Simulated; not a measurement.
# The substitutional impurity Bi_Zn in ZnS (F-43m) at charge −1

One charge state (−1) of a substitutional impurity in ZnS (F-43m), run in a cell of 54 host atoms with 1 Zn taken out and 1 Bi put in.

Calculated with an electronic-structure code; plane-wave PAW DFT, r2SCAN; relaxation and single points of a defect supercell at fixed charge in a uniform background.

## 1. The structure

The cell holds 54 atoms: 26 Zn, 27 S and 1 Bi. Its edges and angles: a = 11.435 Å, b = 11.435 Å, c = 11.435 Å, α = 60.0°, β = 60.0°, γ = 60.0°. It derives from ZnS (space group F-43m). Nearest the centre at fractional (0.667, 0.333, 0.667): Bi47 at 0.00 Å, S22 at 2.33 Å, S40 at 2.33 Å, S24 at 2.33 Å, S28 at 2.33 Å, Zn43 at 3.81 Å, Zn35 at 3.81 Å, Zn11 at 3.81 Å. The cell carries charge −1.

Structure file:

```xyz
54
Lattice="0.0000 8.0855 8.0855 8.0855 0.0000 8.0855 8.0855 8.0855 0.0000" Properties=species:S:1:pos:R:3 pbc="T T T"
Zn    0.0000    0.0000    0.0000
S     4.0427    4.0427    4.0427
Zn    2.6952    2.6952    0.0000
S     6.7379    6.7379    4.0427
Zn    5.3903    5.3903    0.0000
S     9.4331    9.4331    4.0427
Zn    2.6952    0.0000    2.6952
S     6.7379    4.0427    6.7379
Zn    5.3903    2.6952    2.6952
S     9.4331    6.7379    6.7379
Zn    8.0855    5.3903    2.6952
S    12.1282    9.4331    6.7379
Zn    5.3903    0.0000    5.3903
S     9.4331    4.0427    9.4331
Zn    8.0855    2.6952    5.3903
S    12.1282    6.7379    9.4331
Zn   10.7806    5.3903    5.3903
S    14.8234    9.4331    9.4331
Zn    0.0000    2.6952    2.6952
S     4.0427    6.7379    6.7379
Zn    2.6952    5.3903    2.6952
S     6.7379    9.4331    6.7379
Zn    5.3903    8.0855    2.6952
S     9.4331   12.1282    6.7379
Zn    2.6952    2.6952    5.3903
S     6.7379    6.7379    9.4331
Zn    5.3903    5.3903    5.3903
S     9.4331    9.4331    9.4331
Zn    8.0855    8.0855    5.3903
S    12.1282   12.1282    9.4331
Zn    5.3903    2.6952    8.0855
S     9.4331    6.7379   12.1282
Zn    8.0855    5.3903    8.0855
S    12.1282    9.4331   12.1282
Zn   10.7806    8.0855    8.0855
S    14.8234   12.1282   12.1282
Zn    0.0000    5.3903    5.3903
S     4.0427    9.4331    9.4331
Zn    2.6952    8.0855    5.3903
S     6.7379   12.1282    9.4331
Zn    5.3903   10.7806    5.3903
S     9.4331   14.8234    9.4331
Zn    2.6952    5.3903    8.0855
S     6.7379    9.4331   12.1282
Zn    5.3903    8.0855    8.0855
S     9.4331   12.1282   12.1282
Bi    8.0855   10.7806    8.0855
S    12.1282   14.8234   12.1282
Zn    5.3903    5.3903   10.7806
S     9.4331    9.4331   14.8234
Zn    8.0855    8.0855   10.7806
S    12.1282   12.1282   14.8234
Zn   10.7806   10.7806   10.7806
S    14.8234   14.8234   14.8234
```

The host's dielectric constants go in as inputs: 6.09 for the electrons alone, 9.21 with the ions, computed on the host (DFPT, PBEsol, on the r2SCAN cell), and a cell off the functional's own equilibrium shifts the ionic part.

The cell's shortest repeat is 11.4 Å.

## 2. Geometry, r2SCAN

Each atom starts 0.05 Å or so off its site in a random direction: a symmetric start keeps its symmetry, and would miss off-centre moves and Jahn–Teller distortions. Forces are taken at one point at (¼, ¼, ¼). The cell holds 1 electron more than the neutral one, with a uniform background that keeps it neutral on the whole.

qm1.relax/input.yaml

```yaml
crystal:
  lattice:
    - [0.0, 2.69516123, 2.69516123]
    - [2.69516123, 0.0, 2.69516123]
    - [2.69516123, 2.69516123, 0.0]
  atoms:
    - { symbol: Zn, position: [0.0, 0.0, 0.0] }
    - { symbol: S, position: [0.75, 0.75, 0.75] }
  supercell: [3, 3, 3]
  defects: [{ substitution: { at: 46, symbol: Bi } }]
total_charge: -1
basis:
  ecutwfc: 500
  xc_grid: 2
hamiltonian:
  xc: r2scan
  pseudopotentials: { kind: paw, paw: { folder: soft_1 } }
kpoints:
  mp_grid: { grid: [1, 1, 1], shift: [0.25, 0.25, 0.25] }
scf:
  occupations: { method: fixed }
  max_iter: 80
output:
  forces: true
  charged_corrections: { epsilon: 6.09, static_epsilon: 9.21 }
relax:
  f_tol: 0.02
  max_steps: 80
  random_displacement: { amplitude: 0.05, seed: 9566 }
checkpoint:
  write: "../qm1.relax.run"
  compress: false
  write_wavefunctions: true
  write_every: 100000
```

Run with:

```console
dft run input.yaml --threads 4 --pin off --max-ram 15073MiB --backend cpu --events-out ev --progress --plain --runs-dir out
```

Numbers of over 12 decimals in the logs are rounded to 6 here.

Log:

```text
[... repeated set-up lines and file paths are left out, and long positions are rounded to six places ...]
Engine: dft, x86_64-unknown-linux-gnu
Pseudopotentials: kind: paw
Pseudopotential: Zn, paw, valence charge 12, recommended cutoff 500 eV (meta_gga), soft_1/Zn.paw
Pseudopotential: S, paw, valence charge 6, recommended cutoff 500 eV (meta_gga), soft_1/S.paw
Pseudopotential: Bi, paw, valence charge 15, recommended cutoff 500 eV (meta_gga), soft_1/Bi.paw
Functional definition: r2SCAN
  parameter k0 = 0.174
  parameter k1 = 0.065
  parameter a1 = 4.9479
  exchange = r2scan_x(k0 = k0, k1 = k1, a1 = a1)
  correlation = r2scan_c
Crystal: 54 atoms, lattice volume = 1057.178 Å³
Basis set: ecut = 500 eV, 26813 PW (Γ), exchange–correlation on 180×180×180 points (8 copies of the dense FFT grid, shifted against one another)
Bands: 299, of which v1, the nominal top of the filled ones, is band 245 counted from 1 (244 counted from 0)
Symmetry: 1 space group operations
k-points: 1
Non-local potential: Zn, projectors of the file, l = 0: 2, l = 1: 2, l = 2: 3, l = 3: 1
Non-local potential: S, projectors of the file, l = 0: 2, l = 1: 2, l = 2: 1
Non-local potential: Bi, projectors of the file, l = 0: 2, l = 1: 2, l = 2: 2, l = 3: 1
PAW form: soft (Blöchl's): semilocal exchange-correlation on the pseudo side does not see the compensation charge
PAW frozen core: Zn, regenerated for the run's functional (the file was generated under x = pbe(κ = 0.804, μ = 0.219515), c = pbe(β = 0.066725))
PAW frozen core: S, regenerated for the run's functional (the file was generated under x = pbe(κ = 0.804, μ = 0.219515), c = pbe(β = 0.066725))
PAW frozen core: Bi, regenerated for the run's functional (the file was generated under x = pbe(κ = 0.804, μ = 0.219515), c = pbe(β = 0.066725))
PAW one-centre angular grid: Zn, 590 points (default); XC on 160 Gauss nodes
PAW one-centre angular grid: S, 302 points (default); XC on 160 Gauss nodes
PAW one-centre angular grid: Bi, 590 points (default); XC on 160 Gauss nodes
Initial density: superposition of atomic densities (chi_scale 0.1, normalization cell, long waves kept (reshape's long-wave potential 0.11 eV rms))
Initial wavefunctions: pseudopotential atomic-orbital guess
Functional: x = r2scan, c = r2scan; τ floored in thin density (d = 2e-4 eV/Å³)
SCF iter   1: F=—  HF=-123372.539633 eV  |F-HF|=—  |Δ(HF+E_count)|=         —  Δρ=4.57e-2  dr2=1.65e1  dr2_τ=4.57e-1  ethr=3.10e-3  ⟨swp⟩=5.0  Hψ=1089  notcnv=0  defer=50
preconditioner: auto → Resta (q_TF=auto, 2.400 Å⁻¹)  ε∞=5.4  [insulator: Δε(μ)=0.621 eV  Ē_g=12.090 eV  n_scr=258 (ndim 8)  ℏωp=25.3 eV  f_vac=0.000  ε∞_Penn≈5.4]
SCF iter   2: F=—  HF=-123371.172311 eV  |F-HF|=—  |Δ(HF+E_count)|=    1.37e0  Δρ=1.83e-2  dr2=3.72e0  dr2_τ=3.80e-2  ethr=3.10e-3  ⟨swp⟩=3.0  Hψ=540  notcnv=0  defer=50
SCF iter   3: F=—  HF=-123371.303524 eV  |F-HF|=—  |Δ(HF+E_count)|=   1.31e-1  Δρ=1.26e-2  dr2=1.09e0  dr2_τ=1.43e-2  ethr=7.59e-4  ⟨swp⟩=4.0  Hψ=470  notcnv=0  defer=52
SCF iter   4: F=—  HF=-123371.113213 eV  |F-HF|=—  |Δ(HF+E_count)|=   1.90e-1  Δρ=3.13e-3  dr2=8.37e-2  dr2_τ=1.32e-3  ethr=2.23e-4  ⟨swp⟩=3.0  Hψ=549  notcnv=0  defer=51
SCF iter   5: F=—  HF=-123371.133246 eV  |F-HF|=—  |Δ(HF+E_count)|=   2.00e-2  Δρ=5.87e-4  dr2=9.35e-3  dr2_τ=2.22e-4  ethr=1.71e-5  ⟨swp⟩=3.0  Hψ=499  notcnv=0  defer=52
SCF iter   6: F=—  HF=-123371.133642 eV  |F-HF|=—  |Δ(HF+E_count)|=   3.96e-4  Δρ=2.74e-4  dr2=6.32e-4  dr2_τ=2.04e-5  ethr=1.91e-6  ⟨swp⟩=3.0  Hψ=516  notcnv=0  defer=52
SCF iter   7: F=—  HF=-123371.133944 eV  |F-HF|=—  |Δ(HF+E_count)|=   3.02e-4  Δρ=2.51e-4  dr2=3.88e-4  dr2_τ=3.92e-6  ethr=1.29e-7  ⟨swp⟩=2.0  Hψ=490  notcnv=0  defer=52
SCF iter   8: F=—  HF=-123371.133811 eV  |F-HF|=—  |Δ(HF+E_count)|=   1.33e-4  Δρ=6.86e-5  dr2=5.85e-5  dr2_τ=8.22e-7  ethr=7.93e-8  ⟨swp⟩=2.0  Hψ=462  notcnv=0  defer=52
SCF iter   9: F=-123371.133816 eV  HF=-123371.133816 eV  |F-HF|=3.34e-7  |Δ(HF+E_count)|=   5.40e-6  Δρ=1.57e-5  dr2=3.29e-6  dr2_τ=8.83e-8  ethr=2.04e-9  ⟨swp⟩=5.0  Hψ=1177  notcnv=0
SCF 1 converged in 9 iterations: F = -123371.133816 eV  dr2 = 3.29e-6
  greatest PAW one-centre occupation: 0.987 electrons in one spin orbital (limit 2), on the Bi atom at site 46 (counted from 0), in its partial waves of l = 2
relax step   1: F+E_penalty+E_count = -123371.13381649 eV  Δ(F+E_penalty+E_count) = +0.000e0 eV  max|allowed force component| = 3.226e0 eV/Å  Δτ_max = 0.0000 Å  (9 SCF iters, dr2 threshold 1.00e-5 eV, accepted)
[... the SCF cycles and remarks between the steps are left out from here to the last step ...]
relax step   2: F+E_penalty+E_count = -123373.99391218 eV  Δ(F+E_penalty+E_count) = -2.860e0 eV  max|allowed force component| = 1.352e0 eV/Å  Δτ_max = 0.1995 Å  (9 SCF iters, dr2 threshold 1.00e-4 eV, accepted)
relax step   3: F+E_penalty+E_count = -123375.17014165 eV  Δ(F+E_penalty+E_count) = -1.176e0 eV  max|allowed force component| = 1.734e0 eV/Å  Δτ_max = 0.1991 Å  (8 SCF iters, dr2 threshold 1.00e-4 eV, accepted)
relax step   4: F+E_penalty+E_count = -123375.60641595 eV  Δ(F+E_penalty+E_count) = -4.363e-1 eV  max|allowed force component| = 8.172e-1 eV/Å  Δτ_max = 0.1952 Å  (7 SCF iters, dr2 threshold 1.00e-4 eV, accepted)
relax step   5: F+E_penalty+E_count = -123375.88261608 eV  Δ(F+E_penalty+E_count) = -2.762e-1 eV  max|allowed force component| = 7.083e-1 eV/Å  Δτ_max = 0.1912 Å  (7 SCF iters, dr2 threshold 1.00e-4 eV, accepted)
relax step   6: F+E_penalty+E_count = -123376.11766029 eV  Δ(F+E_penalty+E_count) = -2.350e-1 eV  max|allowed force component| = 5.351e-1 eV/Å  Δτ_max = 0.1953 Å  (7 SCF iters, dr2 threshold 1.00e-4 eV, accepted)
relax step   7: F+E_penalty+E_count = -123376.18720908 eV  Δ(F+E_penalty+E_count) = -6.955e-2 eV  max|allowed force component| = 5.086e-1 eV/Å  Δτ_max = 0.1967 Å  (7 SCF iters, dr2 threshold 1.00e-4 eV, accepted)
relax step   8: F+E_penalty+E_count = -123376.23794801 eV  Δ(F+E_penalty+E_count) = -5.074e-2 eV  max|allowed force component| = 3.599e-1 eV/Å  Δτ_max = 0.1268 Å  (6 SCF iters, dr2 threshold 1.00e-4 eV, accepted)
relax step   9: F+E_penalty+E_count = -123376.23674655 eV  Δ(F+E_penalty+E_count) = +1.201e-3 eV  max|allowed force component| = 5.448e-1 eV/Å  Δτ_max = 0.2000 Å  (6 SCF iters, dr2 threshold 6.48e-5 eV, rejected (line search))
relax step  10: F+E_penalty+E_count = -123376.29026359 eV  Δ(F+E_penalty+E_count) = -5.232e-2 eV  max|allowed force component| = 1.247e-1 eV/Å  Δτ_max = 0.0960 Å  (9 SCF iters, accepted)
relax step  11: F+E_penalty+E_count = -123376.30105028 eV  Δ(F+E_penalty+E_count) = -1.079e-2 eV  max|allowed force component| = 1.098e-1 eV/Å  Δτ_max = 0.0444 Å  (6 SCF iters, dr2 threshold 1.87e-6 eV, accepted)
relax step  12: F+E_penalty+E_count = -123376.31298194 eV  Δ(F+E_penalty+E_count) = -1.193e-2 eV  max|allowed force component| = 1.453e-1 eV/Å  Δτ_max = 0.0909 Å  (7 SCF iters, dr2 threshold 1.45e-6 eV, accepted)
relax step  13: F+E_penalty+E_count = -123376.26115837 eV  Δ(F+E_penalty+E_count) = +5.182e-2 eV  max|allowed force component| = 4.937e-1 eV/Å  Δτ_max = 0.1950 Å  (7 SCF iters, dr2 threshold 1.64e-5 eV, rejected (line search))
relax step  14: F+E_penalty+E_count = -123376.32049615 eV  Δ(F+E_penalty+E_count) = -7.514e-3 eV  max|allowed force component| = 2.976e-2 eV/Å  Δτ_max = 0.0479 Å  (10 SCF iters, accepted)
relax step  15: F+E_penalty+E_count = -123376.32100244 eV  Δ(F+E_penalty+E_count) = -5.063e-4 eV  max|allowed force component| = 4.629e-2 eV/Å  Δτ_max = 0.0265 Å  (7 SCF iters, accepted)
SCF iter   1: F=—  HF=-123376.318244 eV  |F-HF|=—  |Δ(HF+E_count)|=         —  Δρ=2.81e-4  dr2=5.48e-4  dr2_τ=2.66e-3  ethr=1.44e-6  ⟨swp⟩=5.0  Hψ=727  notcnv=0  defer=52
SCF iter   2: F=—  HF=-123376.320750 eV  |F-HF|=—  |Δ(HF+E_count)|=   2.51e-3  Δρ=1.53e-4  dr2=1.14e-4  dr2_τ=4.88e-6  ethr=1.12e-7  ⟨swp⟩=3.0  Hψ=594  notcnv=0  defer=52
SCF iter   3: F=—  HF=-123376.320769 eV  |F-HF|=—  |Δ(HF+E_count)|=   1.94e-5  Δρ=5.89e-5  dr2=2.22e-5  dr2_τ=5.46e-7  ethr=2.33e-8  ⟨swp⟩=2.0  Hψ=494  notcnv=0  defer=51
SCF iter   4: F=—  HF=-123376.321447 eV  |F-HF|=—  |Δ(HF+E_count)|=   6.78e-4  Δρ=2.54e-5  dr2=4.30e-6  dr2_τ=5.93e-8  ethr=4.54e-9  ⟨swp⟩=2.0  Hψ=492  notcnv=0  defer=50
SCF iter   5: F=—  HF=-123376.321446 eV  |F-HF|=—  |Δ(HF+E_count)|=   1.50e-6  Δρ=7.42e-6  dr2=7.18e-7  dr2_τ=1.35e-8  ethr=8.78e-10  ⟨swp⟩=2.0  Hψ=462  notcnv=0  defer=50
SCF iter   6: F=-123376.321446 eV  HF=-123376.321446 eV  |F-HF|=2.47e-9  |Δ(HF+E_count)|=   4.29e-8  Δρ=2.23e-6  dr2=7.96e-8  dr2_τ=1.05e-9  ethr=2.04e-11  ⟨swp⟩=3.0  Hψ=1253  notcnv=0
SCF 16 converged in 6 iterations: F = -123376.321446 eV  dr2 = 7.96e-8
relax step  16: F+E_penalty+E_count = -123376.32144589 eV  Δ(F+E_penalty+E_count) = -4.434e-4 eV  max|allowed force component| = 1.340e-2 eV/Å  Δτ_max = 0.0077 Å  (6 SCF iters, accepted)
NSCF: frozen V_eff on 1 k-points
the band table was solved once a step of the walk had ended and its energy, with any forces and stress, was formed, with the checks that follow a solve (1309 applications of the Hamiltonian). They found nothing against the state; [...]
iter 1 solved again at ethr=1.62e-11 eV; its pass at ethr=3.10e-3 eV (dr2=7.96e-8 eV) is discarded
SCF iter   1: F=—  HF=-123376.321446 eV  |F-HF|=—  |Δ(HF+E_count)|=         —  Δρ=2.23e-6  dr2=7.94e-8  dr2_τ=1.05e-9  ethr=1.62e-11  ⟨swp⟩=1.0  Hψ=830  notcnv=0
SCF iter   2: F=-123376.321446 eV  HF=-123376.321446 eV  |F-HF|=3.91e-9  |Δ(HF+E_count)|=   8.41e-9  Δρ=1.40e-6  dr2=3.65e-8  dr2_τ=3.22e-10  ethr=1.62e-11  ⟨swp⟩=4.0  Hψ=942  notcnv=0
SCF 17 converged in 2 iterations: F = -123376.321446 eV  dr2 = 3.65e-8
NSCF: frozen V_eff on 1 k-points
the band table was solved once a step of the walk had ended and its energy, with any forces and stress, was formed, with the checks that follow a solve (921 applications of the Hamiltonian). They found nothing against the state; [...]
SCF converged after 2 iterations
Free energy (F): -123376.321446 eV
Harris-Foulkes:  -123376.321446 eV  (|F-HF|=3.91e-9)
Internal energy: -123376.321446 eV  (E = F + TS)
E sigma→0 (E₀):  -123376.321446 eV
Fermi energy:    7.888536 eV
--- Per-component energies (eV) ---
  E_band       = -75.688468
  E_kinetic    = 6945.844191
  E_local      = -60490.904335  (includes V_loc(G=0)·N_el)
  E_nonlocal   = 22830.065997
  E_hartree    = 23140.403538
  E_xc         = -4245.673695
  E_vxc        = -3908.275453  (∫ρ·V_xc dr)
  E_paw        = -77175.457497  (= ΣΔE_a)
  E_vpaw       = -11925.046506  (= ΣTr[D̂ρ^β])
  E_aug_tail   = 0.001992  (compensation charges beyond the density's cutoff)
  E_vtau       = 191.818196  (kinetic-family band-sum trace: ∫τ·v_τ [+ j·A + Jᵃ·Aᵃ] dr)
  E_ewald      = -34373.765259
  E_core_change = -6.836378  (= ΣΔE_core)
  E_smearing   = -0.000000  (= −TS)
  E_closure    = -0.000000  (closes the sum)
  E_deformation_potential = -12.179972  (in the stress; not in F)
  Σ components = -123376.321446   (vs F -123376.321446, Δ=0.00e0)
--- Forces (eV/Å), atoms counted from 1 ---
  atom   1  Zn     0.00115152    -0.00039742     0.00077872
  atom   2  S      0.00295675     0.00315691    -0.00171843
  [... 8 atoms left out ...]
  atom  11  Zn    -0.00138354     0.00453283     0.00262106
  [... 10 atoms left out ...]
  atom  22  S     -0.00686059    -0.00735921    -0.00243499
  [... 1 atom left out ...]
  atom  24  S     -0.00100004    -0.00266816     0.00382147
  atom  25  Zn     0.00300880    -0.00633769    -0.00295864
  [... 2 atoms left out ...]
  atom  28  S     -0.00210018     0.00695021     0.00020621
  [... 6 atoms left out ...]
  atom  35  Zn     0.00123245    -0.00105309    -0.00286886
  [... 4 atoms left out ...]
  atom  40  S      0.00427039     0.00176040     0.00042419
  [... 2 atoms left out ...]
  atom  43  Zn     0.00323874     0.00286979     0.00615816
  [... 3 atoms left out ...]
  atom  47  Bi    -0.00279625    -0.00681037     0.00782784
  [... 5 atoms left out ...]
  atom  53  Zn     0.00065296     0.00185532    -0.00066367
  [... 1 atom left out ...]
  max |Σ_I F_I| component: 1.16e-3 eV/Å
--- Charged-cell corrections in eV (Makov–Payne, q = -1.000 e, ε = 9.210) ---
  F (periodic)     = -123376.321446  (uncorrected; the corrections below are reported, never added to it)
  E_corr1          = +0.221642  (monopole, q²α_M/2εL)
  F Makov-Payne    = -123376.099804  (F + E_corr1; no measured alignment; for a localised charge, not one spread in a band: unchecked)
  no potential alignment in this run, which stands beside a crystal: run the host's input off dft write-host-input, and read the two finished runs by dft place-levels (neither reads a slab, a wire or a sheet, whose cell leaves a vacuum)
--- Band table (eV) ---
  k-point 0: bands = ["-15.9966", "-15.9857", "-15.6700", "-15.6485", [... 291 left out ...] "13.0069", "13.0509", "13.1313", "13.1334"]
--- Relaxed structure (16 steps of the walk, 14 accepted, 0 SCFs on fresh bases) ---
  F+E_penalty+E_count = -123376.32144589 eV   max|allowed force component| = 1.340e-2 eV/Å
  atoms:
    - { symbol: Zn, position: [0.002267, -0.002152, -0.000412] }
    - { symbol: S, position: [0.242645, 0.248549, 0.257513] }
    [... 8 atoms left out ...]
    - { symbol: Zn, position: [0.008976, 0.332107, 0.666242] }
    [... 10 atoms left out ...]
    - { symbol: S, position: [0.584890, 0.250569, 0.567040] }
    [... 1 atom left out ...]
    - { symbol: S, position: [0.548621, 0.214318, 0.997760] }
    - { symbol: Zn, position: [0.317594, 0.329847, 0.009151] }
    [... 2 atoms left out ...]
    - { symbol: S, position: [0.570956, 0.616629, 0.573816] }
    [... 6 atoms left out ...]
    - { symbol: Zn, position: [0.326747, 0.669205, 0.666155] }
    [... 4 atoms left out ...]
    - { symbol: S, position: [0.951022, 0.236619, 0.573769] }
    [... 2 atoms left out ...]
    - { symbol: Zn, position: [0.680550, 0.346279, -0.037080] }
    [... 3 atoms left out ...]
    - { symbol: Bi, position: [0.678306, 0.343874, 0.721889] }
    [... 5 atoms left out ...]
    - { symbol: Zn, position: [0.666386, 0.674748, 0.666214] }
    [... 1 atom left out ...]
```

The job ended after 6.1 min (4 threads of Intel Xeon Platinum 8259CL at 2.50GHz (Skylake/Cascade Lake), shared host; peak memory 3 GiB; 23 min of CPU time).

Relaxation path:

```csv
step,energy less that of the first step (eV),largest force component (eV/Å)
1,0.0000,3.2260
2,-2.8601,1.3524
3,-4.0363,1.7335
4,-4.4726,0.8172
5,-4.7488,0.7083
6,-4.9838,0.5351
7,-5.0534,0.5086
8,-5.1041,0.3599
9,-5.1029,0.5448
10,-5.1564,0.1247
11,-5.1672,0.1098
12,-5.1792,0.1453
13,-5.1273,0.4937
14,-5.1867,0.0298
15,-5.1872,0.0463
16,-5.1876,0.0134
```

Relaxation steps 9, 13 were tried and not accepted.

The atoms that moved most (Å, from the sites as typed, ahead of the random displacement, the mean shift of all atoms taken out):

```csv
atom,dx,dy,dz,length
S24,0.373,0.373,-0.579,0.783
Bi47,0.538,0.539,0.170,0.780
Zn43,-0.189,-0.190,0.207,0.339
S40,-0.180,0.198,0.160,0.312
S28,0.198,-0.179,0.159,0.311
Zn25,0.052,-0.055,-0.165,0.182
Zn37,-0.055,0.052,-0.165,0.182
S22,-0.121,-0.121,0.007,0.172
```

The largest force component ends at 0.0134 eV/Å, within the tolerance of 0.02 eV/Å. The energy fell by 5.19 eV, counted from the randomly displaced start.

Neighbours of Bi47 at the end:

```csv
atom,distance (Å)
S40,2.659
S28,2.659
S24,2.681
Zn43,2.783
S22,3.215
Zn11,3.448
Zn53,3.450
Zn37,3.796
Zn25,3.797
```

(Continued in part 2 of 2.)

[Logs are printed without paths, hosts, clocks, repeated set-up lines and the standing remarks that a program may print on its own settings, such as how far it seeks lower states.]

[Hosts, paths, dates, database ids (printed as entryN), source tags and the programs' standing remarks are cut or masked in the printed files.]

[A defect's name tells the site on which it was built; relaxed atoms can leave that site.]

[For some hosts the program warned that the k-mesh of the response run may be too coarse for force constants and the static dielectric constant; such warnings are not shown here.]
